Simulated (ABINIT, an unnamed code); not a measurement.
# CsH (Fm-3m): third-order response, part 2 of 2

Wanted: vibrational spectra of CsH (Fm-3m) from linear and non-linear response.

ABINIT 10.8.3; DFT LDA, scalar-relativistic, plane waves, PseudoDojo norm-conserving pseudopotentials.

So far. Step 2 (Relaxing the cell and atoms): The volume changes by -0.3 % from the cell with which this run began. Step 5 (Linear response at Γ): The acoustic modes at Γ come out as far as 0.1 cm⁻¹ from zero, where they should vanish, a small numerical error; the Born charges miss their sum rule by 0.021 e, which is fair. The relaxed cell has a = 6.095 Å (conventional setting).

The database entry behind the starting cell differs from later determinations by our own check (0.1 to 0.3 % short, probably kX units), so it need not match the best structure at ambient conditions.

## 6. Modes with the sum rule

anaddb reads the merged derivatives, imposes the acoustic sum rule and charge neutrality, and adds the LO-TO term along chosen directions.

Contents of anaddb.abi:

```
ddb_filepath "gamma_DDB"
output_file "anaddb.abo"
outdata_prefix "anaddb"
asr 1
chneut 1
enunit 2
eivec 1
nph1l 1
qph1l 0.0 0.0 0.0 1.0
dieflag 1
nph2l 3
qph2l 
    1.0 0.0 0.0 0.0
    0.0 0.0 1.0 0.0
    1.0 1.0 1.0 0.0
nlflag 1
ramansr 1
alphon 1
prtmbm 1
```

Contents of mrgddb.in:

```
gamma_DDB
merged
3
dfpt_gammao_DS2_DDB
dfpt_gammao_DS3_DDB
gso_DDB
```

Command:

```console
$ mrgddb < mrgddb.in > mrgddb.log
$ OMP_NUM_THREADS=1 anaddb anaddb.abi > anaddb.log
```

anaddb.abo, the main output file:

```text
[banners, grids, parts of the stress and lines that vanish by symmetry left out]
-outvars_anaddb: echo values of input variables ----------------------

 Flags :
[...]
Dielectric Tensor and Effective Charges
[...]
Effective charge tensors after
[...]
1          1       -0.000000000       -0.000000000       -0.000000000
[...]
1          2       -0.000000000       -0.000000000       -0.000000000
[...]
1          3       -0.000000000       -0.000000000       -0.000000000
[...]
2          1       -0.000000000       -0.000000000       -0.000000000
[...]
2          2       -0.000000000       -0.000000000       -0.000000000
[...]
2          3       -0.000000000       -0.000000000       -0.000000000
[...]
Phonon wavevector (reduced coordinates) :  0.00000  0.00000  0.00000
 Phonon energies in Hartree :
[...]
Phonon energies in meV     :
-  0.000000E+00  0.000000E+00  0.000000E+00  5.630400E+01  5.630400E+01
-  5.630400E+01
 Phonon frequencies in cm-1    :
-  0.000000E+00  0.000000E+00  0.000000E+00  4.541224E+02  4.541224E+02
-  4.541224E+02
 Phonon frequencies in Thz     :
-  0.000000E+00  0.000000E+00  0.000000E+00  1.361425E+01  1.361425E+01
-  1.361425E+01
 Phonon energies in Kelvin  :
-  0.000000E+00  0.000000E+00  0.000000E+00  6.533808E+02  6.533808E+02
-  6.533808E+02
[...]
-  1  0.00000000E+00  0.00000000E+00  2.02398818E-03
-     0.00000000E+00  0.00000000E+00  0.00000000E+00
-  2  0.00000000E+00  0.00000000E+00  2.02399257E-03
-     0.00000000E+00  0.00000000E+00  0.00000000E+00
[...]
-  1  0.00000000E+00  2.02398818E-03  0.00000000E+00
-     0.00000000E+00  0.00000000E+00  0.00000000E+00
-  2  0.00000000E+00  2.02399257E-03  0.00000000E+00
-     0.00000000E+00  0.00000000E+00  0.00000000E+00
[...]
-  1  2.02398818E-03  0.00000000E+00  0.00000000E+00
-     0.00000000E+00  0.00000000E+00  0.00000000E+00
-  2  2.02399257E-03  0.00000000E+00  0.00000000E+00
-     0.00000000E+00  0.00000000E+00  0.00000000E+00
[...]
-  1  0.00000000E+00  0.00000000E+00  1.76260457E-04
-     0.00000000E+00  0.00000000E+00  0.00000000E+00
-  2 -5.76554082E-07  6.51551495E-07 -2.32413844E-02
-     0.00000000E+00  0.00000000E+00  0.00000000E+00
[...]
-  1  0.00000000E+00 -1.76260454E-04  0.00000000E+00
-     0.00000000E+00  0.00000000E+00  0.00000000E+00
-  2 -4.05979020E-06  2.32413841E-02  6.51652198E-07
-     0.00000000E+00  0.00000000E+00  0.00000000E+00
[...]
-  1  1.76260454E-04  0.00000000E+00  0.00000000E+00
-     0.00000000E+00  0.00000000E+00  0.00000000E+00
-  2 -2.32413841E-02 -4.05980636E-06  5.76440260E-07
-     0.00000000E+00  0.00000000E+00  0.00000000E+00
[...]
-     1         -0.000000    -0.000000    -0.000002     0.000002
-     2         -0.000000    -0.000002     0.000000     0.000002
-     3         -0.000002    -0.000000    -0.000000     0.000002
-     4         -0.000000     0.000000     1.146309     1.146309
-     5          0.000000    -1.146309     0.000000     1.146309
-     6          1.146309     0.000000    -0.000000     1.146309
[...]
-   1     Real    0.0000E+00  0.0000E+00  0.0000E+00  0.0000E+00  0.0000E+00  0.0000E+00  0.0000E+00
[...]
-   2     Real    0.0000E+00  0.0000E+00  0.0000E+00  0.0000E+00  0.0000E+00  0.0000E+00  0.0000E+00
[...]
-   3     Real    0.0000E+00  0.0000E+00  0.0000E+00  0.0000E+00  0.0000E+00  0.0000E+00  0.0000E+00
[...]
-   4     Real    0.0000E+00  0.0000E+00  7.0983E-04  0.0000E+00  0.0000E+00  0.0000E+00  7.0983E-04
[...]
-   5     Real    0.0000E+00  7.0983E-04  0.0000E+00  0.0000E+00  0.0000E+00  0.0000E+00  7.0983E-04
[...]
-   6     Real    7.0983E-04  0.0000E+00  0.0000E+00  0.0000E+00  0.0000E+00  0.0000E+00  7.0983E-04
[...]
-         0.000000000       0.000000000       0.000000000
-         0.000000000       0.000000000       0.000000000
[...]
Phonon at Gamma, with non-analyticity in the
[...]
Phonon energies in Hartree :
[...]
Phonon energies in meV     :
-  0.000000E+00  0.000000E+00  0.000000E+00  5.630400E+01  5.630400E+01
-  9.012745E+01
 Phonon frequencies in cm-1    :
-  0.000000E+00  0.000000E+00  0.000000E+00  4.541224E+02  4.541224E+02
-  7.269269E+02
 Phonon frequencies in Thz     :
-  0.000000E+00  0.000000E+00  0.000000E+00  1.361425E+01  1.361425E+01
-  2.179272E+01
 Phonon energies in Kelvin  :
-  0.000000E+00  0.000000E+00  0.000000E+00  6.533808E+02  6.533808E+02
-  1.045886E+03
[...]
-  1  0.00000000E+00  0.00000000E+00  2.02398818E-03
[...]
-  2  0.00000000E+00  0.00000000E+00  2.02399257E-03
[...]
Phonon at Gamma, with non-analyticity in the
[...]
Phonon energies in Hartree :
[...]
Phonon energies in meV     :
-  0.000000E+00  0.000000E+00  0.000000E+00  5.630400E+01  5.630400E+01
-  9.012745E+01
 Phonon frequencies in cm-1    :
-  0.000000E+00  0.000000E+00  0.000000E+00  4.541224E+02  4.541224E+02
-  7.269269E+02
 Phonon frequencies in Thz     :
-  0.000000E+00  0.000000E+00  0.000000E+00  1.361425E+01  1.361425E+01
-  2.179272E+01
 Phonon energies in Kelvin  :
-  0.000000E+00  0.000000E+00  0.000000E+00  6.533808E+02  6.533808E+02
-  1.045886E+03
[...]
Phonon at Gamma, with non-analyticity in the
[...]
Phonon energies in Hartree :
[...]
Phonon energies in meV     :
-  0.000000E+00  0.000000E+00  0.000000E+00  5.630400E+01  5.630400E+01
-  9.012745E+01
 Phonon frequencies in cm-1    :
-  0.000000E+00  0.000000E+00  0.000000E+00  4.541224E+02  4.541224E+02
-  7.269269E+02
 Phonon frequencies in Thz     :
-  0.000000E+00  0.000000E+00  0.000000E+00  1.361425E+01  1.361425E+01
-  2.179272E+01
 Phonon energies in Kelvin  :
-  0.000000E+00  0.000000E+00  0.000000E+00  6.533808E+02  6.533808E+02
-  1.045886E+03
[...]
-  1  1.14747128E-05 -2.02367472E-03 -3.37215267E-05
[...]
-  2  1.14756397E-05 -2.02367821E-03 -3.37206979E-05
[...]
-  1  2.02393856E-03  1.13344066E-05  8.51057131E-06
[...]
-  2  2.02394205E-03  1.13335301E-05  8.50968872E-06
[...]
-  1  2.99744655E-05  1.06914461E-04 -1.36888926E-04
[...]
-  2 -3.95237870E-03 -1.40975471E-02  1.80499258E-02
[...]
-  1  1.40759951E-04 -9.63386243E-05 -4.44213271E-05
[...]
-  2 -1.85603521E-02  1.27030364E-02  5.85731569E-03
[...]
-         0.000000000       0.000000000       0.000000000
-         0.000000000       0.000000000       0.000000000
[...]
-         0.000000000       0.000000000       0.000000000
-         0.000000000       0.000000000       0.000000000
-         0.000000000       0.000000000       0.000000000
[...]
-         0.000000000       0.000000000       0.000000000
-         0.000000000       0.000000000       0.000000000
-         0.000000000       0.000000000       0.000000000
[...]
Direction                     Dielectric constant
[...]
0.00000   0.00000   1.00000      8.94571764
   1.00000   1.00000   1.00000      8.94571764
-
```

This step gave:

```yaml
mean_static_dielectric_constant: 8.946
highest_mode_moved_by_the_lo_to_term: 726.9 cm⁻¹
```

No LO-TO term; unit eigenvectors of the mass-weighted matrix, from anaddb's displacements. Modes at Γ, with each element's share of the kinetic energy:

```tsv
mode	frequency (cm⁻¹)	symmetry	Cs %	H %
1	0.0	acoustic	99	1
2	0.0	acoustic	99	1
3	0.0	acoustic	99	1
4	454.1	T1u	1	99
5	454.1	T1u	1	99
6	454.1	T1u	1	99
```

Displacements in mode 4 (454.1 cm⁻¹), the largest set to 1:
```
Cs1  0.00  0.00  0.01
H2   0.00  0.00 -1.00
```

Trace of the oscillator strength, degenerate modes summed. Infrared lines, with heights relative to the strongest:

```tsv
position (cm⁻¹)	lines merged	IR intensity, relative
454	3	100
```

Static dielectric tensor (ions relaxed, fixed cell):

```
8.95 0.00 0.00
0.00 8.95 0.00
0.00 0.00 8.95
```

The rule moves no optical mode by more than 0.1 cm⁻¹.

## 7. Sum rules set otherwise (asr 0)

Without the rule the raw error of the acoustic modes shows.

anaddb.abi: that of step 6 with these lines changed.

```diff
@@ -3,4 +3,4 @@
 outdata_prefix "anaddb"
-asr 1
-chneut 1
+asr 0
+chneut 0
 enunit 2
```

mrgddb.in is that of step 6.

anaddb.abo, the main output file:

```text
[banners, grids, parts of the stress and lines that vanish by symmetry left out]
-outvars_anaddb: echo values of input variables ----------------------

 Flags :
[...]
Dielectric Tensor and Effective Charges
[...]
Effective charge tensors after
[...]
1          1       -0.000000000       -0.000000000       -0.000000000
[...]
1          2       -0.000000000       -0.000000000       -0.000000000
[...]
1          3       -0.000000000       -0.000000000       -0.000000000
[...]
2          1       -0.000000000       -0.000000000       -0.000000000
[...]
2          2       -0.000000000       -0.000000000       -0.000000000
[...]
2          3       -0.000000000       -0.000000000       -0.000000000
[...]
Phonon wavevector (reduced coordinates) :  0.00000  0.00000  0.00000
 Phonon energies in Hartree :
[...]
Phonon energies in meV     :
-  9.861201E-03  9.861269E-03  9.861475E-03  5.630405E+01  5.630405E+01
-  5.630405E+01
 Phonon frequencies in cm-1    :
-  7.953595E-02  7.953650E-02  7.953816E-02  4.541228E+02  4.541228E+02
-  4.541228E+02
 Phonon frequencies in Thz     :
-  2.384428E-03  2.384444E-03  2.384494E-03  1.361426E+01  1.361426E+01
-  1.361426E+01
 Phonon energies in Kelvin  :
-  1.144345E-01  1.144353E-01  1.144377E-01  6.533814E+02  6.533814E+02
-  6.533814E+02
[...]
-  1  0.00000000E+00  0.00000000E+00  2.02398821E-03
-     0.00000000E+00  0.00000000E+00  0.00000000E+00
-  2  0.00000000E+00  0.00000000E+00  2.02398883E-03
-     0.00000000E+00  0.00000000E+00  0.00000000E+00
[...]
-  1  0.00000000E+00 -2.02398821E-03  0.00000000E+00
-     0.00000000E+00  0.00000000E+00  0.00000000E+00
-  2  0.00000000E+00 -2.02398883E-03  0.00000000E+00
-     0.00000000E+00  0.00000000E+00  0.00000000E+00
[...]
-  1  2.02398821E-03  0.00000000E+00  0.00000000E+00
-     0.00000000E+00  0.00000000E+00  0.00000000E+00
-  2  2.02398883E-03  0.00000000E+00  0.00000000E+00
-     0.00000000E+00  0.00000000E+00  0.00000000E+00
[...]
-  1  0.00000000E+00  0.00000000E+00 -1.76260122E-04
-     0.00000000E+00  0.00000000E+00  0.00000000E+00
-  2 -1.42585196E-06  7.64954156E-06  2.32413835E-02
-     0.00000000E+00  0.00000000E+00  0.00000000E+00
[...]
-  1  0.00000000E+00  1.76260120E-04  0.00000000E+00
-     0.00000000E+00  0.00000000E+00  0.00000000E+00
-  2 -3.60678925E-06 -2.32413832E-02  7.64932021E-06
-     0.00000000E+00  0.00000000E+00  0.00000000E+00
[...]
-  1  1.76260129E-04  0.00000000E+00  0.00000000E+00
-     0.00000000E+00  0.00000000E+00  0.00000000E+00
-  2 -2.32413844E-02  3.60631977E-06 -1.42703899E-06
-     0.00000000E+00  0.00000000E+00  0.00000000E+00
[...]
-     1         -0.000000     0.000000     0.014925     0.014925
-     2          0.000000    -0.014925     0.000000     0.014925
-     3          0.014925    -0.000000    -0.000000     0.014925
-     4          0.000000     0.000000    -1.135836     1.135836
-     5         -0.000000     1.135836     0.000000     1.135836
-     6          1.135836     0.000000    -0.000000     1.135836
[...]
-   1     Real    0.0000E+00  0.0000E+00  1.8250E-09  0.0000E+00  0.0000E+00  0.0000E+00  1.8250E-09
[...]
-   2     Real    0.0000E+00  1.8250E-09  0.0000E+00  0.0000E+00  0.0000E+00  0.0000E+00  1.8250E-09
[...]
-   3     Real    1.8250E-09  0.0000E+00  0.0000E+00  0.0000E+00  0.0000E+00  0.0000E+00  1.8250E-09
[...]
-   4     Real    0.0000E+00  0.0000E+00  6.9692E-04  0.0000E+00  0.0000E+00  0.0000E+00  6.9692E-04
[...]
-   5     Real    0.0000E+00  6.9692E-04  0.0000E+00  0.0000E+00  0.0000E+00  0.0000E+00  6.9692E-04
[...]
-   6     Real    6.9692E-04  0.0000E+00  0.0000E+00  0.0000E+00  0.0000E+00  0.0000E+00  6.9692E-04
[...]
-         0.000000000       0.000000000       0.000000000
-         0.000000000       0.000000000       0.000000000
[...]
Phonon at Gamma, with non-analyticity in the
[...]
Phonon energies in Hartree :
[...]
Phonon energies in meV     :
-  9.861201E-03  9.861269E-03  7.157173E-02  5.630405E+01  5.630405E+01
-  8.962635E+01
 Phonon frequencies in cm-1    :
-  7.953595E-02  7.953650E-02  5.772649E-01  4.541228E+02  4.541228E+02
-  7.228853E+02
 Phonon frequencies in Thz     :
-  2.384428E-03  2.384444E-03  1.730597E-02  1.361426E+01  1.361426E+01
-  2.167155E+01
 Phonon energies in Kelvin  :
-  1.144345E-01  1.144353E-01  8.305554E-01  6.533814E+02  6.533814E+02
-  1.040071E+03
[...]
-  1  0.00000000E+00  0.00000000E+00 -2.02398821E-03
[...]
-  2  0.00000000E+00  0.00000000E+00 -2.02398883E-03
[...]
Phonon at Gamma, with non-analyticity in the
[...]
Phonon energies in Hartree :
[...]
Phonon energies in meV     :
-  9.861269E-03  9.861475E-03  7.157169E-02  5.630405E+01  5.630405E+01
-  8.962635E+01
 Phonon frequencies in cm-1    :
-  7.953650E-02  7.953816E-02  5.772646E-01  4.541228E+02  4.541228E+02
-  7.228853E+02
 Phonon frequencies in Thz     :
-  2.384444E-03  2.384494E-03  1.730596E-02  1.361426E+01  1.361426E+01
-  2.167155E+01
 Phonon energies in Kelvin  :
-  1.144353E-01  1.144377E-01  8.305550E-01  6.533814E+02  6.533814E+02
-  1.040071E+03
[...]
Phonon at Gamma, with non-analyticity in the
[...]
Phonon energies in Hartree :
[...]
Phonon energies in meV     :
-  9.861233E-03  9.861398E-03  7.157171E-02  5.630405E+01  5.630405E+01
-  8.962635E+01
 Phonon frequencies in cm-1    :
-  7.953620E-02  7.953754E-02  5.772647E-01  4.541228E+02  4.541228E+02
-  7.228853E+02
 Phonon frequencies in Thz     :
-  2.384435E-03  2.384475E-03  1.730596E-02  1.361426E+01  1.361426E+01
-  2.167155E+01
 Phonon energies in Kelvin  :
-  1.144349E-01  1.144368E-01  8.305552E-01  6.533814E+02  6.533814E+02
-  1.040071E+03
[...]
-  1  1.99968085E-04  1.32067526E-03 -1.52064391E-03
[...]
-  2  1.99968145E-04  1.32067566E-03 -1.52064438E-03
[...]
-  1  1.64043589E-03 -9.93396300E-04 -6.47041086E-04
[...]
-  2  1.64043639E-03 -9.93396613E-04 -6.47041292E-04
[...]
-  1  2.99864017E-05  1.06906056E-04 -1.36892458E-04
[...]
-  2 -3.95395993E-03 -1.40964650E-02  1.80504249E-02
[...]
-  1  1.40757137E-04 -9.63475543E-05 -4.44095831E-05
[...]
-  2 -1.85600156E-02  1.27042375E-02  5.85577804E-03
[...]
-         0.000000000       0.000000000       0.000000000
-         0.000000000       0.000000000       0.000000000
[...]
-         0.000000000       0.000000000       0.000000000
-         0.000000000       0.000000000       0.000000000
-         0.000000000       0.000000000       0.000000000
[...]
-         0.000000000       0.000000000       0.000000000
-         0.000000000       0.000000000       0.000000000
-         0.000000000       0.000000000       0.000000000
[...]
Direction                     Dielectric constant
[...]
0.00000   0.00000   1.00000      8.84650302
   1.00000   1.00000   1.00000      8.84650302
-
```

This step gave:

- mean static dielectric constant: 8.847

Zone-centre frequencies as printed; negative means imaginary. Modes:

```tsv
mode	frequency (cm⁻¹)
1	0.08
2	0.08
3	0.08
4	454.1
5	454.1
6	454.1
```

## 8. Summary of results

| Quantity | Value |
| --- | --- |
| space group after relaxation | Fm-3m |
| volume per atom | 28.3 Å³ |
| highest optical zone-centre mode (no LO-TO term) | 454.1 cm⁻¹ |
| highest mode moved by the LO-TO term | 726.9 cm⁻¹ |
| mean high-frequency dielectric constant | 3.49 |
| largest Born charge in size (third of the trace) | 1.15 e |
| mean static dielectric constant | 8.95 |
| imaginary optical modes at the zone centre (no q mesh in this session) | none |

In words: No mode is Raman active in this structure; the strongest infrared line lies at 454 cm⁻¹. At the LDA level the optical modes of CsH (Fm-3m) at the zone centre (no LO-TO term) lie at 454 cm⁻¹. Along the directions run, the highest mode that the macroscopic field moves lies at 727 cm⁻¹. Lattice motion raises the mean dielectric constant from 3.491 to 8.946. The Lyddane-Sachs-Teller relation holds: (ωLO/ωTO)² is 2.56 and ε₀/ε∞ is 2.56. These are harmonic frequencies at zero temperature: anharmonic shifts and linewidths and thermal expansion are left out. Spin-orbit coupling is left out, which can matter for the heavy elements here.

[Host names and launcher messages were left out of these logs when they were recorded.]

[Logs are printed without paths, hosts, clocks, repeated set-up lines and the standing remarks that a program may print on its own settings, such as how far it seeks lower states.]

[Hosts, paths, dates, database ids (printed as entryN), source tags and the programs' standing remarks are cut or masked in the printed files.]
